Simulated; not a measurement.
# Hf_i (6-fold void) (+4) in a 96-atom cell of HfO2 (P2_1/c)

How does the lattice of HfO2 (P2_1/c) respond to Hf_i (6-fold void) at charge +4, and which states lie at the filling edge? The model is a cell of 96 host atoms with 1 Hf put in.

Program: an electronic-structure code. Level of theory: plane-wave PAW DFT, r2SCAN; relaxation and single points of a defect supercell at fixed charge in a uniform background. Results are calculated unless marked as measured.

## 1. The structure

The cell holds 97 atoms: 33 Hf and 64 O. Its edges and angles: a = 10.229 Å, b = 10.363 Å, c = 10.593 Å, α = 90.0°, β = 99.5°, γ = 90.0°. It derives from HfO2 (space group P2_1/c). Nearest the centre at fractional (0.460, 0.238, 0.001): Hf97 at 0.00 Å, O57 at 1.99 Å, Hf3 at 1.99 Å, O10 at 2.02 Å, O72 at 2.02 Å, O23 at 2.09 Å, O7 at 2.22 Å, Hf61 at 2.59 Å. The cell carries charge +4.

The host's dielectric constants go in as inputs: principal values (4.69, 5.07, 5.10) for the electrons alone, principal values (14.94, 18.84, 20.97) with the ions, from a response run on this crystal (DFPT, PBEsol) at that run's own cell.

The cell's shortest repeat is 10.2 Å.

## 2. Relaxing the atoms, r2SCAN

Each atom starts 0.05 Å or so off its site in a random direction. Forces are taken at one point at (¼, ¼, ¼). The cell holds 4 electrons fewer than the neutral one, with a uniform background that keeps it neutral on the whole.

Input file qp4.relax/input.yaml:

```yaml
crystal:
  lattice:
    - [5.1147261, 0.0, 0.00439019]
    - [0.0, 5.18131446, 0.0]
    - [-0.87521973, 0.0, 5.22383692]
  atoms:
    - { symbol: Hf, position: [0.27617736, 0.45817268, 0.70826145] }
    - { symbol: Hf, position: [0.72382264, 0.95817268, 0.79173855] }
    - { symbol: Hf, position: [0.72382264, 0.54182732, 0.29173855] }
    - { symbol: Hf, position: [0.27617736, 0.04182732, 0.20826145] }
    - { symbol: O, position: [0.44799702, 0.74237159, 0.97842199] }
    - { symbol: O, position: [0.55200298, 0.24237159, 0.52157801] }
    - { symbol: O, position: [0.55200298, 0.25762841, 0.02157801] }
    - { symbol: O, position: [0.44799702, 0.75762841, 0.47842199] }
    - { symbol: O, position: [0.06994267, 0.3334755, 0.34426316] }
    - { symbol: O, position: [0.93005733, 0.8334755, 0.15573684] }
    - { symbol: O, position: [0.93005733, 0.6665245, 0.65573684] }
    - { symbol: O, position: [0.06994267, 0.1665245, 0.84426316] }
  supercell: [2, 2, 2]
  defects:
    - { interstitial: { symbol: Hf, position: [0.460359, 0.238119, 0.001468] } }
total_charge: 4
basis:
  ecutwfc: 500
  xc_grid: 2
hamiltonian:
  xc: r2scan
  pseudopotentials: { kind: paw, paw: { folder: soft_1 } }
kpoints:
  mp_grid: { grid: [1, 1, 1], shift: [0.25, 0.25, 0.25] }
scf:
  occupations: { method: fixed }
  max_iter: 80
output:
  forces: true
  charged_corrections:
    epsilon: [[5.04, 0.0, 0.14], [0.0, 5.07, 0.0], [0.14, 0.0, 4.75]]
    static_epsilon: [[20.65, 0.0, 1.35], [0.0, 18.84, 0.0], [1.35, 0.0, 15.26]]
relax:
  f_tol: 0.02
  max_steps: 80
  random_displacement: { amplitude: 0.05, seed: 6164 }
checkpoint:
  write: "../qp4.relax.run"
  compress: false
  write_wavefunctions: true
  write_every: 100000
```

Launch:

```bash
dft run input.yaml --threads 5 --pin off --max-ram 37683MiB --backend cuda --events-out ev --progress --plain --runs-dir out
```

Numbers of over 12 decimals in the logs are rounded to 6 here.

What it wrote:

```text
[... repeated set-up lines and file paths are left out, and long positions are rounded to six places ...]
Engine: dft, x86_64-unknown-linux-gnu
Pseudopotentials: kind: paw
Pseudopotential: Hf, paw, valence charge 26, recommended cutoff 500 eV (meta_gga), soft_1/Hf.paw
Pseudopotential: O, paw, valence charge 6, recommended cutoff 500 eV (meta_gga), soft_1/O.paw
Functional definition: r2SCAN
  parameter k0 = 0.174
  parameter k1 = 0.065
  parameter a1 = 4.9479
  exchange = r2scan_x(k0 = k0, k1 = k1, a1 = a1)
  correlation = r2scan_c
device memory: the entry about to start is reckoned to put 7.3 GiB on a device that reports 78.6 GiB free
GPU FFT provider: cuFFT
GPU libraries: cuBLAS 13.8.2, cuFFT 12.4.0, cuSOLVER 12.3.4
Crystal: 97 atoms, lattice volume = 1107.655 Å³
Basis set: ecut = 500 eV, 28081 PW (Γ), exchange–correlation on 150×160×160 points (8 copies of the dense FFT grid, shifted against one another)
Bands: 743, of which v1, the nominal top of the filled ones, is band 619 counted from 1 (618 counted from 0)
Symmetry: 1 space group operations
k-points: 1
Non-local potential: Hf, projectors of the file, l = 0: 3, l = 1: 2, l = 2: 2, l = 3: 3
Non-local potential: O, projectors of the file, l = 0: 2, l = 1: 2, l = 2: 1
PAW form: soft (Blöchl's): semilocal exchange-correlation on the pseudo side does not see the compensation charge
PAW frozen core: Hf, regenerated for the run's functional (the file was generated under x = pbe(κ = 0.804, μ = 0.219515), c = pbe(β = 0.066725))
PAW frozen core: O, regenerated for the run's functional (the file was generated under x = pbe(κ = 0.804, μ = 0.219515), c = pbe(β = 0.066725))
PAW one-centre angular grid: Hf, 974 points (default); XC on 224 Gauss nodes
PAW one-centre angular grid: O, 302 points (default); XC on 160 Gauss nodes
Initial density: superposition of atomic densities (chi_scale 0.1, normalization cell, long waves kept (reshape's long-wave potential 0.59 eV rms))
Initial wavefunctions: pseudopotential atomic-orbital guess
GPU buffer pool allocated for 480000 grid points (all kernels)
GPU transforms: local potential: pruned to the plane-wave sphere, on 75×75×80; band sums: pruned to the plane-wave sphere, on 75×80×80
Functional: x = r2scan, c = r2scan; τ floored in thin density (d = 2e-4 eV/Å³)
SCF iter   1: F=—  HF=-555891.839113 eV  |F-HF|=—  |Δ(HF+E_count)|=         —  Δρ=1.29e-1  dr2=4.06e2  dr2_τ=1.31e1  ethr=3.10e-3  ⟨swp⟩=4.0  Hψ=2605  notcnv=0  defer=121
preconditioner: auto → Resta (q_TF=auto, 2.779 Å⁻¹)  ε∞=4.6  [insulator: Δε(μ)=0.043 eV  Ē_g=20.186 eV  n_scr=414 (ndim 8)  ℏωp=38.1 eV  f_vac=0.009  ε∞_Penn≈4.6]
SCF iter   2: F=—  HF=-555869.819768 eV  |F-HF|=—  |Δ(HF+E_count)|=    2.20e1  Δρ=7.05e-2  dr2=8.87e1  dr2_τ=1.53e1  ethr=3.10e-3  ⟨swp⟩=4.0  Hψ=1662  notcnv=0  defer=121
SCF iter   3: F=—  HF=-555853.883692 eV  |F-HF|=—  |Δ(HF+E_count)|=    1.59e1  Δρ=4.02e-2  dr2=2.81e1  dr2_τ=8.32e-1  ethr=3.10e-3  ⟨swp⟩=3.0  Hψ=1843  notcnv=0  defer=122
SCF iter   4: F=—  HF=-555850.542681 eV  |F-HF|=—  |Δ(HF+E_count)|=    3.34e0  Δρ=1.66e-2  dr2=2.59e0  dr2_τ=3.85e-1  ethr=2.27e-3  ⟨swp⟩=3.0  Hψ=1697  notcnv=0  defer=122
SCF iter   5: F=—  HF=-555850.272410 eV  |F-HF|=—  |Δ(HF+E_count)|=   2.70e-1  Δρ=2.34e-2  dr2=1.87e1  dr2_τ=6.51e-1  ethr=2.09e-4  ⟨swp⟩=4.0  Hψ=2044  notcnv=0  defer=122
SCF iter   6: F=—  HF=-555849.569720 eV  |F-HF|=—  |Δ(HF+E_count)|=   7.03e-1  Δρ=1.22e-2  dr2=2.37e0  dr2_τ=1.92e-1  ethr=2.09e-4  ⟨swp⟩=3.0  Hψ=1449  notcnv=0  defer=122
SCF iter   7: F=—  HF=-555849.434037 eV  |F-HF|=—  |Δ(HF+E_count)|=   1.36e-1  Δρ=7.79e-3  dr2=1.69e0  dr2_τ=4.57e-2  ethr=1.91e-4  ⟨swp⟩=2.0  Hψ=1253  notcnv=0  defer=122
SCF iter   8: F=—  HF=-555849.282265 eV  |F-HF|=—  |Δ(HF+E_count)|=   1.52e-1  Δρ=4.82e-3  dr2=7.20e-1  dr2_τ=1.97e-2  ethr=1.37e-4  ⟨swp⟩=3.0  Hψ=818  notcnv=0  defer=122
SCF iter   9: F=—  HF=-555849.209866 eV  |F-HF|=—  |Δ(HF+E_count)|=   7.24e-2  Δρ=2.93e-3  dr2=2.82e-1  dr2_τ=7.97e-3  ethr=5.82e-5  ⟨swp⟩=3.0  Hψ=1052  notcnv=0  defer=122
SCF iter  10: F=—  HF=-555849.166770 eV  |F-HF|=—  |Δ(HF+E_count)|=   4.31e-2  Δρ=1.76e-3  dr2=9.80e-2  dr2_τ=2.35e-3  ethr=2.28e-5  ⟨swp⟩=2.0  Hψ=1244  notcnv=0  defer=122
SCF iter  11: F=—  HF=-555849.166740 eV  |F-HF|=—  |Δ(HF+E_count)|=   2.92e-5  Δρ=3.83e-3  dr2=4.01e-1  dr2_τ=1.05e-2  ethr=7.92e-6  ⟨swp⟩=3.0  Hψ=1058  notcnv=0  defer=122  recentre
SCF iter  12: F=—  HF=-555849.169758 eV  |F-HF|=—  |Δ(HF+E_count)|=   3.02e-3  Δρ=1.20e-3  dr2=4.55e-2  dr2_τ=1.19e-3  ethr=7.92e-6  ⟨swp⟩=2.0  Hψ=1054  notcnv=0  defer=122
SCF iter  13: F=—  HF=-555849.152491 eV  |F-HF|=—  |Δ(HF+E_count)|=   1.73e-2  Δρ=4.74e-4  dr2=6.66e-3  dr2_τ=1.53e-4  ethr=3.67e-6  ⟨swp⟩=2.0  Hψ=827  notcnv=0  defer=122
SCF iter  14: F=—  HF=-555849.159661 eV  |F-HF|=—  |Δ(HF+E_count)|=   7.17e-3  Δρ=1.19e-4  dr2=2.89e-4  dr2_τ=1.13e-5  ethr=5.38e-7  ⟨swp⟩=2.0  Hψ=1047  notcnv=0  defer=120
SCF iter  15: F=—  HF=-555849.159650 eV  |F-HF|=—  |Δ(HF+E_count)|=   1.09e-5  Δρ=3.76e-5  dr2=1.29e-5  dr2_τ=1.81e-6  ethr=2.33e-8  ⟨swp⟩=2.0  Hψ=1242  notcnv=0  defer=120
SCF iter  16: F=—  HF=-555849.159652 eV  |F-HF|=—  |Δ(HF+E_count)|=   1.42e-6  Δρ=3.85e-5  dr2=4.38e-5  dr2_τ=1.32e-6  ethr=8.08e-10  ⟨swp⟩=5.0  Hψ=2619  notcnv=0
SCF iter  17: F=-555849.159647 eV  HF=-555849.159650 eV  |F-HF|=2.99e-6  |Δ(HF+E_count)|=   1.58e-6  Δρ=1.23e-5  dr2=3.57e-6  dr2_τ=2.19e-7  ethr=8.08e-10  ⟨swp⟩=3.0  Hψ=2805  notcnv=0
SCF 1 converged in 17 iterations: F = -555849.159647 eV  dr2 = 3.57e-6
  greatest PAW one-centre occupation: 0.999 electrons in one spin orbital (limit 2), on the Hf atom at site 12 (counted from 0), in its partial waves of l = 3
relax step   1: F+E_penalty+E_count = -555849.15964706 eV  Δ(F+E_penalty+E_count) = +0.000e0 eV  max|allowed force component| = 1.926e1 eV/Å  Δτ_max = 0.0000 Å  (17 SCF iters, dr2 threshold 1.00e-5 eV, accepted)
[... the SCF cycles and remarks between the steps are left out from here to the last step ...]
relax step   2: F+E_penalty+E_count = -555857.58382440 eV  Δ(F+E_penalty+E_count) = -8.424e0 eV  max|allowed force component| = 8.152e0 eV/Å  Δτ_max = 0.1949 Å  (7 SCF iters, dr2 threshold 1.00e-4 eV, accepted)
relax step   3: F+E_penalty+E_count = -555862.53833080 eV  Δ(F+E_penalty+E_count) = -4.955e0 eV  max|allowed force component| = 2.205e0 eV/Å  Δτ_max = 0.1948 Å  (8 SCF iters, dr2 threshold 1.00e-4 eV, accepted)
relax step   4: F+E_penalty+E_count = -555863.79693234 eV  Δ(F+E_penalty+E_count) = -1.259e0 eV  max|allowed force component| = 5.632e-1 eV/Å  Δτ_max = 0.2000 Å  (7 SCF iters, dr2 threshold 1.00e-4 eV, accepted)
relax step   5: F+E_penalty+E_count = -555863.96209996 eV  Δ(F+E_penalty+E_count) = -1.652e-1 eV  max|allowed force component| = 1.961e-1 eV/Å  Δτ_max = 0.2000 Å  (7 SCF iters, dr2 threshold 2.07e-5 eV, accepted)
relax step   6: F+E_penalty+E_count = -555863.98967524 eV  Δ(F+E_penalty+E_count) = -2.758e-2 eV  max|allowed force component| = 4.388e-2 eV/Å  Δτ_max = 0.0821 Å  (8 SCF iters, dr2 threshold 2.51e-6 eV, accepted)
relax step   7: F+E_penalty+E_count = -555863.98979548 eV  Δ(F+E_penalty+E_count) = -1.202e-4 eV  max|allowed force component| = 4.429e-2 eV/Å  Δτ_max = 0.0261 Å  (8 SCF iters, accepted)
SCF iter   1: F=—  HF=-555863.975849 eV  |F-HF|=—  |Δ(HF+E_count)|=         —  Δρ=9.76e-4  dr2=6.80e-3  dr2_τ=5.42e-2  ethr=5.62e-6  ⟨swp⟩=5.0  Hψ=1739  notcnv=0  defer=122
SCF iter   2: F=—  HF=-555863.983480 eV  |F-HF|=—  |Δ(HF+E_count)|=   7.63e-3  Δρ=4.67e-4  dr2=1.31e-3  dr2_τ=1.25e-4  ethr=5.49e-7  ⟨swp⟩=3.0  Hψ=1448  notcnv=0  defer=122
SCF iter   3: F=—  HF=-555863.990310 eV  |F-HF|=—  |Δ(HF+E_count)|=   6.83e-3  Δρ=1.44e-4  dr2=1.00e-4  dr2_τ=1.10e-5  ethr=1.05e-7  ⟨swp⟩=2.0  Hψ=1245  notcnv=0  defer=122
SCF iter   4: F=—  HF=-555863.990938 eV  |F-HF|=—  |Δ(HF+E_count)|=   6.28e-4  Δρ=5.69e-5  dr2=2.59e-5  dr2_τ=3.86e-6  ethr=8.11e-9  ⟨swp⟩=2.0  Hψ=1245  notcnv=0  defer=119
SCF iter   5: F=—  HF=-555863.990926 eV  |F-HF|=—  |Δ(HF+E_count)|=   1.13e-5  Δρ=1.52e-5  dr2=1.82e-6  dr2_τ=3.66e-7  ethr=2.09e-9  ⟨swp⟩=2.0  Hψ=1243  notcnv=0  defer=119
SCF iter   6: F=—  HF=-555863.990925 eV  |F-HF|=—  |Δ(HF+E_count)|=   9.77e-7  Δρ=9.30e-6  dr2=6.16e-7  dr2_τ=4.78e-8  ethr=1.47e-10  ⟨swp⟩=3.0  Hψ=1252  notcnv=0  defer=119
SCF iter   7: F=—  HF=-555863.990926 eV  |F-HF|=—  |Δ(HF+E_count)|=   2.44e-7  Δρ=5.21e-6  dr2=2.02e-7  dr2_τ=3.21e-8  ethr=4.98e-11  ⟨swp⟩=2.0  Hψ=1243  notcnv=0  defer=119
SCF iter   8: F=-555863.990926 eV  HF=-555863.990926 eV  |F-HF|=3.96e-9  |Δ(HF+E_count)|=   2.56e-9  Δρ=1.24e-6  dr2=1.05e-8  dr2_τ=1.26e-9  ethr=8.08e-12  ⟨swp⟩=5.0  Hψ=2592  notcnv=0
SCF 8 converged in 8 iterations: F = -555863.990926 eV  dr2 = 1.05e-8
relax step   8: F+E_penalty+E_count = -555863.99092565 eV  Δ(F+E_penalty+E_count) = -1.130e-3 eV  max|allowed force component| = 1.285e-2 eV/Å  Δτ_max = 0.0181 Å  (8 SCF iters, accepted)
NSCF: frozen V_eff on 1 k-points
the band table was solved once a step of the walk had ended and its energy, with any forces and stress, was formed, with the checks that follow a solve (3112 applications of the Hamiltonian). They found nothing against the state; [...]
iter 1 solved again at ethr=1.00e-12 eV; its pass at ethr=3.10e-3 eV (dr2=1.06e-8 eV) is discarded
SCF iter   1: F=—  HF=-555863.990926 eV  |F-HF|=—  |Δ(HF+E_count)|=         —  Δρ=1.24e-6  dr2=1.05e-8  dr2_τ=1.26e-9  ethr=1.00e-12  ⟨swp⟩=2.0  Hψ=2682  notcnv=0
SCF iter   2: F=-555863.990926 eV  HF=-555863.990926 eV  |F-HF|=1.16e-9  |Δ(HF+E_count)|=   4.54e-9  Δρ=7.62e-7  dr2=4.36e-9  dr2_τ=3.28e-10  ethr=1.00e-12  ⟨swp⟩=3.0  Hψ=1848  notcnv=0
SCF 9 converged in 2 iterations: F = -555863.990926 eV  dr2 = 4.36e-9
NSCF: frozen V_eff on 1 k-points
the band table was solved once a step of the walk had ended and its energy, with any forces and stress, was formed, with the checks that follow a solve (2297 applications of the Hamiltonian). They found nothing against the state; [...]
SCF converged after 2 iterations
Free energy (F): -555863.990926 eV
Harris-Foulkes:  -555863.990926 eV  (|F-HF|=1.16e-9)
Internal energy: -555863.990926 eV  (E = F + TS)
E sigma→0 (E₀):  -555863.990926 eV
Fermi energy:    12.857956 eV
--- Per-component energies (eV) ---
  E_band       = -1902.586309
  E_kinetic    = 24224.652527
  E_local      = -242102.186145  (includes V_loc(G=0)·N_el)
  E_nonlocal   = 5322.837070
  E_hartree    = 115341.535560
  E_xc         = -12852.467426
  E_vxc        = -15781.583910  (∫ρ·V_xc dr)
  E_paw        = -265416.425414  (= ΣΔE_a)
  E_vpaw       = -5120.424438  (= ΣTr[D̂ρ^β])
  E_aug_tail   = 0.020190  (compensation charges beyond the density's cutoff)
  E_vtau       = 871.028535  (kinetic-family band-sum trace: ∫τ·v_τ [+ j·A + Jᵃ·Aᵃ] dr)
  E_ewald      = -180390.524341
  E_core_change = 8.567054  (= ΣΔE_core)
  E_smearing   = -0.000000  (= −TS)
  E_closure    = -0.000000  (closes the sum)
  E_deformation_potential = 90.819473  (in the stress; not in F)
  Σ components = -555863.990926   (vs F -555863.990926, Δ=0.00e0)
--- Forces (eV/Å), atoms counted from 1 ---
  atom   1  Hf     0.00196824    -0.00189650    -0.00084415
  atom   2  Hf    -0.00417955     0.00122228     0.00452266
  atom   3  Hf    -0.00412955    -0.00163974    -0.00813552
  [... 3 atoms left out ...]
  atom   7  O      0.00043557     0.00099427     0.00367937
  [... 2 atoms left out ...]
  atom  10  O      0.00135631    -0.00384271    -0.00171611
  [... 3 atoms left out ...]
  atom  14  Hf    -0.00390452     0.00643116     0.00352673
  [... 2 atoms left out ...]
  atom  17  O      0.00365068     0.00134711     0.00748292
  [... 5 atoms left out ...]
  atom  23  O      0.00097117    -0.00444232     0.00476605
  [... 33 atoms left out ...]
  atom  57  O      0.00483907    -0.00190262     0.00075341
  [... 3 atoms left out ...]
  atom  61  Hf    -0.00126973    -0.00211123    -0.00022879
  [... 10 atoms left out ...]
  atom  72  O     -0.00055717    -0.00245170     0.00269133
  [... 24 atoms left out ...]
  atom  97  Hf     0.00270364     0.00865391     0.00748757
  max |Σ_I F_I| component: 1.36e-3 eV/Å
--- Charged-cell corrections in eV (Makov–Payne, q = +4.000 e, ε = [[20.650, 0.000, 1.350], [0.000, 18.840, 0.000], [1.350, 0.000, 15.260]]) ---
  F (periodic)     = -555863.990926  (uncorrected; the corrections below are reported, never added to it)
  E_corr1          = +1.736214  (monopole, q²α_M/2ε̄L, of the cell on which ε is isotropic)
  F Makov-Payne    = -555862.254712  (F + E_corr1; no measured alignment; for a localised charge, not one spread in a band: unchecked)
  no potential alignment in this run, which stands beside a crystal: run the host's input off dft write-host-input, and read the two finished runs by dft place-levels (neither reads a slab, a wire or a sheet, whose cell leaves a vacuum)
--- Band table (eV) ---
  k-point 0: bands = ["-49.2867", "-49.1738", "-49.1290", "-49.0741", [... 735 left out ...] "22.2574", "22.2865", "22.3379", "22.3549"]
--- Relaxed structure (8 steps of the walk, 8 accepted, 0 SCFs on fresh bases) ---
  F+E_penalty+E_count = -555863.99092565 eV   max|allowed force component| = 1.285e-2 eV/Å
  atoms:
    - { symbol: Hf, position: [0.126398, 0.229182, 0.367738] }
    - { symbol: Hf, position: [0.358868, 0.487624, 0.405208] }
    - { symbol: Hf, position: [0.340165, 0.273106, 0.187992] }
    [... 3 atoms left out ...]
    - { symbol: O, position: [0.284640, 0.124568, 0.030945] }
    [... 2 atoms left out ...]
    - { symbol: O, position: [0.466609, 0.401607, 0.071002] }
    [... 3 atoms left out ...]
    - { symbol: Hf, position: [0.356000, 0.498468, 0.893109] }
    [... 2 atoms left out ...]
    - { symbol: O, position: [0.235978, 0.360507, 0.992697] }
    [... 5 atoms left out ...]
    - { symbol: O, position: [0.478454, 0.337853, 0.828896] }
    [... 33 atoms left out ...]
    - { symbol: O, position: [0.528274, 0.171676, 0.156589] }
    [... 3 atoms left out ...]
    - { symbol: Hf, position: [0.667495, 0.229814, 0.837434] }
    [... 10 atoms left out ...]
    - { symbol: O, position: [0.542297, 0.085983, 0.919998] }
    [... 24 atoms left out ...]
    - { symbol: Hf, position: [0.434946, 0.228821, -0.029356] }
```

Run time: 17 s. Hardware: 1 × NVIDIA H100 80GB HBM3 with 5 threads of AMD EPYC 7R13 (Zen 3), shared host; peak memory 2.7 GiB; 27 s of CPU time.

Step by step:

```tsv
step	energy less that of the first step (eV)	largest force component (eV/Å)
1	0.0000	19.2630
2	-8.4242	8.1523
3	-13.3787	2.2053
4	-14.6373	0.5632
5	-14.8025	0.1961
6	-14.8300	0.0439
7	-14.8301	0.0443
8	-14.8313	0.0129
```

The atoms that moved most (Å, from the sites as typed, ahead of the random displacement, the mean shift of all atoms taken out):

```tsv
atom	dx	dy	dz	length
Hf3	-0.297	0.027	0.440	0.532
O18	0.202	0.213	0.395	0.492
Hf97	-0.207	-0.092	-0.322	0.393
Hf61	0.330	0.012	-0.174	0.373
O8	-0.148	0.098	0.135	0.223
O7	0.053	-0.040	0.211	0.221
Hf14	-0.056	0.205	-0.028	0.215
O6	-0.089	0.045	0.182	0.208
```

The largest force component ends at 0.0129 eV/Å, within the tolerance of 0.02 eV/Å. The energy fell by 14.83 eV, counted from the randomly displaced start.

Neighbours of Hf97 at the end:

```tsv
atom	distance (Å)
O72	1.969
O23	1.987
O7	2.064
O10	2.080
O57	2.127
O18	2.275
O17	2.493
Hf3	2.681
```

(Continued in part 2 of 2.)

[Logs are printed without paths, hosts, clocks, repeated set-up lines and the standing remarks that a program may print on its own settings, such as how far it seeks lower states.]

[Hosts, paths, dates, database ids (printed as entryN), source tags and the programs' standing remarks are cut or masked in the printed files.]

[A defect's name tells the site on which it was built; relaxed atoms can leave that site.]

[For some hosts the program warned that the k-mesh of the response run may be too coarse for force constants and the static dielectric constant; such warnings are not shown here.]
